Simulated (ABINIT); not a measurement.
# Ta (Im-3m): phonons and their coupling to the electrons

Wanted: the coupling constant λ of Ta (Im-3m) at ambient pressure.

Method: DFT PBEsol, scalar-relativistic, plane waves, PseudoDojo norm-conserving pseudopotentials, in ABINIT 10.8.3.

## (1) Starting point

Symmetry: Im-3m, No. 229, cubic system. Conventional cell: a = 3.303 Å, b = 3.303 Å, c = 3.303 Å, α = 90.00°, β = 90.00°, γ = 90.00°. Nearest to Ta lie 8 Ta at 2.86 Å.

## (2) A probe with smearing

A first run with smearing and empty bands tells whether the crystal has a gap, which decides between fixed occupations and smearing later on.

Input file probe.abi:

```
# ground state
tolvrs 1.0d-08
prtden 1
prtwf 1

# basis, mesh and filling
ecut 25.0
ngkpt 8 8 8
nshiftk 1
shiftk 0.0 0.0 0.0
istwfk *1
occopt 7
tsmear 0.005
nband 12
nstep 100
diemac 9.0
prtebands 0
prtgsr 0

# cell and atoms
acell 3*1.0 Angstrom
rprim 
    -1.65128 1.65128 1.65128
    1.65128 -1.65128 1.65128
    1.65128 1.65128 -1.65128
ntypat 1
znucl 73
natom 1
typat 1
xred 
    0.0 0.0 0.0
pp_dirpath "./pseudo"
pseudos "Ta.upf"
```

Command:

```sh
$ OMP_NUM_THREADS=1 mpirun -n 8 abinit probe.abi > probe.log
```

Numbers of over 12 decimals in the logs are rounded to 6 here.

probe.abo, the main output file:

```text
[banners, grids, parts of the stress and lines that vanish by symmetry left out]
- input  file    -> probe.abi
- output file    -> probe.abo
- root for input  files -> probei
[...]
Symmetries : space group Im -3 m (#229); Bravais cI (body-center cubic)
[...]
mpw =         736          nfft =       19683          nkpt =          29
[...]
== DATASET  1 ==================================================================
[...]
cutoff_energies: {ecut:  25.0, pawecutdg:  -1.0, }
[...]
ETOT  1  -65.064131638905    -6.506E+01 3.034E-01 1.364E+01
 ETOT  2  -65.082010786086    -1.788E-02 8.051E-03 1.319E+00
 ETOT  3  -65.082363420575    -3.526E-04 3.386E-03 9.134E-04
 ETOT  4  -65.082363843948    -4.234E-07 1.319E-03 1.625E-06
 ETOT  5  -65.082363844386    -4.381E-10 1.374E-03 2.329E-09
 At SCF step    5       vres2   =  2.33E-09 < tolvrs=  1.00E-08 =>converged.
[...]
sigma(1 1)=  2.11174644E-04  sigma(3 2)=  0.00000000E+00
  sigma(2 2)=  2.11174644E-04  sigma(3 1)=  0.00000000E+00
  sigma(3 3)=  2.11174644E-04  sigma(2 1)=  0.00000000E+00
[...]
convergence: {deltae: -4.381E-10, res2:  2.329E-09, residm:  1.374E-03, diffor: null, }
etotal    :  -6.50823638E+01
[...]
sigma(1 1)=  2.11174644E-04  sigma(3 2)=  0.00000000E+00
  sigma(2 2)=  2.11174644E-04  sigma(3 1)=  0.00000000E+00
  sigma(3 3)=  2.11174644E-04  sigma(2 1)=  0.00000000E+00
[...]
- sigma(1 1)=  6.21297253E+00  sigma(3 2)=  0.00000000E+00
- sigma(2 2)=  6.21297253E+00  sigma(3 1)=  0.00000000E+00
- sigma(3 3)=  6.21297253E+00  sigma(2 1)=  0.00000000E+00
[...]
fcart     -0.0000000000E+00 -0.0000000000E+00 -0.0000000000E+00
           strten      2.1117464390E-04  2.1117464390E-04  2.1117464390E-04
================================================================================

[key lines of the parts left out:]
pressure_GPa:  -6.2130E+00
```

It took 2.8 s on 8 MPI ranks of Arm Neoverse V1, shared host.

Numbers from this step:

* volume per atom: 18.01 Å³
* pressure: -6.213 GPa
* gap on the k-mesh: 0 eV

No gap opens on this mesh, so smearing is kept; the printed pressure holds the stress of the finite basis too.

## (3) Relaxing the cell and atoms

The harmonic expansion needs vanishing forces, and a free crystal bears no stress, so cell and atoms are brought to rest. Stress is more sensitive to the basis than forces are: the last 3 Ha under the cutoff are smoothed with ecutsm, and the cutoff is raised above that of the later runs.

Input file relax.abi:

```
# relaxation
ionmov 2
optcell 2
dilatmx 1.08
ntime 40
tolmxf 1.0d-05
tolvrs 1.0d-14
prtwf 0
prtden 0
chksymtnons 0

# basis, mesh and filling
ecut 32.0
ecutsm 3.0
ngkpt 12 12 12
nshiftk 1
shiftk 0.0 0.0 0.0
istwfk *1
occopt 7
tsmear 0.01
nband 12
nstep 100
diemac 1000000.0
prtebands 0
prtgsr 0

# cell and atoms
acell 3*1.0 Angstrom
rprim 
    -1.65128 1.65128 1.65128
    1.65128 -1.65128 1.65128
    1.65128 1.65128 -1.65128
ntypat 1
znucl 73
natom 1
typat 1
xred 
    0.0 0.0 0.0
pp_dirpath "./pseudo"
pseudos "Ta.upf"
```

Command:

```sh
$ OMP_NUM_THREADS=1 mpirun -n 8 abinit relax.abi > relax.log
```

relax.abo, the main output file:

```text
[banners, grids, parts of the stress and lines that vanish by symmetry left out]
- input  file    -> relax.abi
- output file    -> relax.abo
- root for input  files -> relaxi
[...]
Symmetries : space group Im -3 m (#229); Bravais cI (body-center cubic)
[...]
mpw =        1345          nfft =       27000          nkpt =          72
[...]
== DATASET  1 ==================================================================
[...]
cutoff_energies: {ecut:  32.0, pawecutdg:  -1.0, }
[...]
ETOT  1  -65.063840459256    -6.506E+01 1.761E-01 1.997E+01
 ETOT  2  -65.081993619488    -1.815E-02 1.275E-02 1.427E+00
 ETOT  3  -65.082275911374    -2.823E-04 3.630E-03 8.215E-04
 ETOT  4  -65.082276158845    -2.475E-07 3.610E-03 1.484E-06
 ETOT  5  -65.082276159134    -2.885E-10 8.597E-04 6.506E-09
[...]
At SCF step    8       vres2   =  5.09E-17 < tolvrs=  1.00E-14 =>converged.
[...]
sigma(1 1)=  1.29033192E-04  sigma(3 2)=  0.00000000E+00
  sigma(2 2)=  1.29033192E-04  sigma(3 1)=  0.00000000E+00
  sigma(3 3)=  1.29033192E-04  sigma(2 1)=  0.00000000E+00
[...]
convergence: {deltae:  8.527E-14, res2:  5.092E-17, residm:  3.210E-04, diffor: null, }
etotal    :  -6.50822762E+01
[...]
ETOT  1  -65.082101382283    -6.508E+01 4.262E-01 1.643E+00
[...]
At SCF step    7       vres2   =  1.99E-15 < tolvrs=  1.00E-14 =>converged.
[...]
sigma(1 1)=  5.39674958E-05  sigma(3 2)=  0.00000000E+00
  sigma(2 2)=  5.39674958E-05  sigma(3 1)=  0.00000000E+00
  sigma(3 3)=  5.39674958E-05  sigma(2 1)=  0.00000000E+00
[...]
convergence: {deltae: -1.720E-12, res2:  1.989E-15, residm:  5.813E-05, diffor: null, }
etotal    :  -6.50824053E+01
[...]
ETOT  1  -65.082283383871    -6.508E+01 2.796E-04 8.074E-01
[...]
At SCF step    7       vres2   =  9.90E-16 < tolvrs=  1.00E-14 =>converged.
[...]
sigma(1 1)= -1.09421846E-06  sigma(3 2)=  0.00000000E+00
  sigma(2 2)= -1.09421846E-06  sigma(3 1)=  0.00000000E+00
  sigma(3 3)= -1.09421846E-06  sigma(2 1)=  0.00000000E+00
[...]
convergence: {deltae: -1.492E-12, res2:  9.900E-16, residm:  5.781E-05, diffor: null, }
etotal    :  -6.50824315E+01
[...]
ETOT  1  -65.082431443150    -6.508E+01 4.200E-05 3.141E-04
[...]
ETOT  5  -65.082431500637    -1.137E-13 1.117E-05 1.419E-13
 ETOT  6  -65.082431500636     4.121E-13 1.508E-05 1.957E-16
 At SCF step    6       vres2   =  1.96E-16 < tolvrs=  1.00E-14 =>converged.
[...]
sigma(1 1)=  8.96145121E-09  sigma(3 2)=  0.00000000E+00
  sigma(2 2)=  8.96145122E-09  sigma(3 1)=  0.00000000E+00
  sigma(3 3)=  8.96145121E-09  sigma(2 1)=  0.00000000E+00
[...]
convergence: {deltae:  4.121E-13, res2:  1.957E-16, residm:  1.508E-05, diffor: null, }
etotal    :  -6.50824315E+01
[...]
At Broyd/MD step   4, gradients are converged :
[...]
sigma(1 1)=  8.96145121E-09  sigma(3 2)=  0.00000000E+00
  sigma(2 2)=  8.96145122E-09  sigma(3 1)=  0.00000000E+00
  sigma(3 3)=  8.96145121E-09  sigma(2 1)=  0.00000000E+00
[...]
- sigma(1 1)=  2.63654997E-04  sigma(3 2)=  0.00000000E+00
- sigma(2 2)=  2.63654997E-04  sigma(3 1)=  0.00000000E+00
- sigma(3 3)=  2.63654997E-04  sigma(2 1)=  0.00000000E+00
[...]
fcart     -0.0000000000E+00 -0.0000000000E+00 -0.0000000000E+00
           strten      8.9614512130E-09  8.9614512165E-09  8.9614512130E-09
================================================================================

[key lines of the parts left out:]
pressure_GPa:  -2.6365E-04
Total energy (etotal) [Ha]= -6.50824315006364E+01
```

It took 17 s on 8 MPI ranks.

Step by step:

| step | energy less that of the first step (eV) | largest force (eV/Å) | volume (Å³) |
| --- | --- | --- | --- |
| 1 | 0.0000 | 0.0000 | 18.01 |
| 2 | -0.0035 | 0.0000 | 17.80 |
| 3 | -0.0042 | 0.0000 | 17.66 |
| 4 | -0.0042 | 0.0000 | 17.66 |

| conventional cell, symmetrised | before | after | change |
| --- | --- | --- | --- |
| a (Å) | 3.303 | 3.281 | -0.7 % |
| b (Å) | 3.303 | 3.281 | -0.7 % |
| c (Å) | 3.303 | 3.281 | -0.7 % |
| volume (Å³/atom) | 18.01 | 17.66 | -2.0 % |

Final coordinates:

```
Ta
1.0
    -1.64047    1.64047    1.64047
     1.64047   -1.64047    1.64047
     1.64047    1.64047   -1.64047
Ta
1
Direct
  0.00000 0.00000 0.00000
```

Numbers from this step:

- volume per atom: 17.66 Å³
- pressure: -2.64e-4 GPa

The volume changes by -2.0 % in this run and stands -2.0 % from the first cell.

## (4) Ground state

First-order wavefunctions inherit every error of the ground state, hence the very tight tolvrs. Smearing stays on, as the first look found no gap above 0.3 eV.

Input file gs.abi:

```
# ground state
tolvrs 1.0d-16
prtden 1
prtwf 1

# basis, mesh and filling
ecut 25.0
ngkpt 12 12 12
nshiftk 1
shiftk 0.0 0.0 0.0
istwfk *1
occopt 7
tsmear 0.01
nband 12
nstep 100
diemac 1000000.0
prtebands 0
prtgsr 0

# cell and atoms
acell 3*1.0 Angstrom
rprim 
    -1.64047182 1.64047182 1.64047182
    1.64047182 -1.64047182 1.64047182
    1.64047182 1.64047182 -1.64047182
ntypat 1
znucl 73
natom 1
typat 1
xred 
    0.0 0.0 0.0
pp_dirpath "./pseudo"
pseudos "Ta.upf"
```

Command:

```sh
$ OMP_NUM_THREADS=1 mpirun -n 8 abinit gs.abi > gs.log
```

gs.abo, the main output file:

```text
[banners, grids, parts of the stress and lines that vanish by symmetry left out]
- input  file    -> gs.abi
- output file    -> gs.abo
- root for input  files -> gsi
[...]
Symmetries : space group Im -3 m (#229); Bravais cI (body-center cubic)
[...]
mpw =         727          nfft =       19683          nkpt =          72
[...]
== DATASET  1 ==================================================================
[...]
cutoff_energies: {ecut:  25.0, pawecutdg:  -1.0, }
[...]
ETOT  1  -65.064548423614    -6.506E+01 2.180E-01 1.410E+01
 ETOT  2  -65.081985894499    -1.744E-02 2.293E-02 1.048E+00
 ETOT  3  -65.082266883410    -2.810E-04 2.302E-03 9.680E-04
 ETOT  4  -65.082267272635    -3.892E-07 2.104E-03 2.875E-06
 ETOT  5  -65.082267273432    -7.967E-10 7.179E-04 7.653E-09
 ETOT  6  -65.082267273434    -1.990E-12 7.276E-04 2.671E-11
 ETOT  7  -65.082267273433     1.009E-12 2.534E-04 4.722E-14
 ETOT  8  -65.082267273433     8.527E-14 2.339E-04 1.081E-16
 ETOT  9  -65.082267273433    -4.832E-13 1.651E-04 9.888E-19
 At SCF step    9       vres2   =  9.89E-19 < tolvrs=  1.00E-16 =>converged.
[...]
sigma(1 1)=  1.92632250E-05  sigma(3 2)=  0.00000000E+00
  sigma(2 2)=  1.92632250E-05  sigma(3 1)=  0.00000000E+00
  sigma(3 3)=  1.92632250E-05  sigma(2 1)=  0.00000000E+00
[...]
convergence: {deltae: -4.832E-13, res2:  9.888E-19, residm:  1.651E-04, diffor: null, }
etotal    :  -6.50822673E+01
[...]
sigma(1 1)=  1.92632250E-05  sigma(3 2)=  0.00000000E+00
  sigma(2 2)=  1.92632250E-05  sigma(3 1)=  0.00000000E+00
  sigma(3 3)=  1.92632250E-05  sigma(2 1)=  0.00000000E+00
[...]
- sigma(1 1)=  5.66743648E-01  sigma(3 2)=  0.00000000E+00
- sigma(2 2)=  5.66743648E-01  sigma(3 1)=  0.00000000E+00
- sigma(3 3)=  5.66743648E-01  sigma(2 1)=  0.00000000E+00
[...]
fcart     -0.0000000000E+00 -0.0000000000E+00 -0.0000000000E+00
           strten      1.9263225049E-05  1.9263225049E-05  1.9263225049E-05
================================================================================

[key lines of the parts left out:]
pressure_GPa:  -5.6674E-01
```

Wall time 5.1 s (8 MPI ranks); 40 s of CPU time.

Read from the output:

* pressure: -0.5667 GPa

The cell stands at -0.57 GPa: the relaxation ran with a smoothed and higher cutoff, and the difference is a stress of the finite basis.

[end of part 1 of 5]

[Host names and launcher messages were left out of these logs when they were recorded.]

[Logs are printed without paths, hosts, clocks, repeated set-up lines and the standing remarks that a program may print on its own settings, such as how far it seeks lower states.]

[Hosts, paths, dates, database ids (printed as entryN), source tags and the programs' standing remarks are cut or masked in the printed files.]
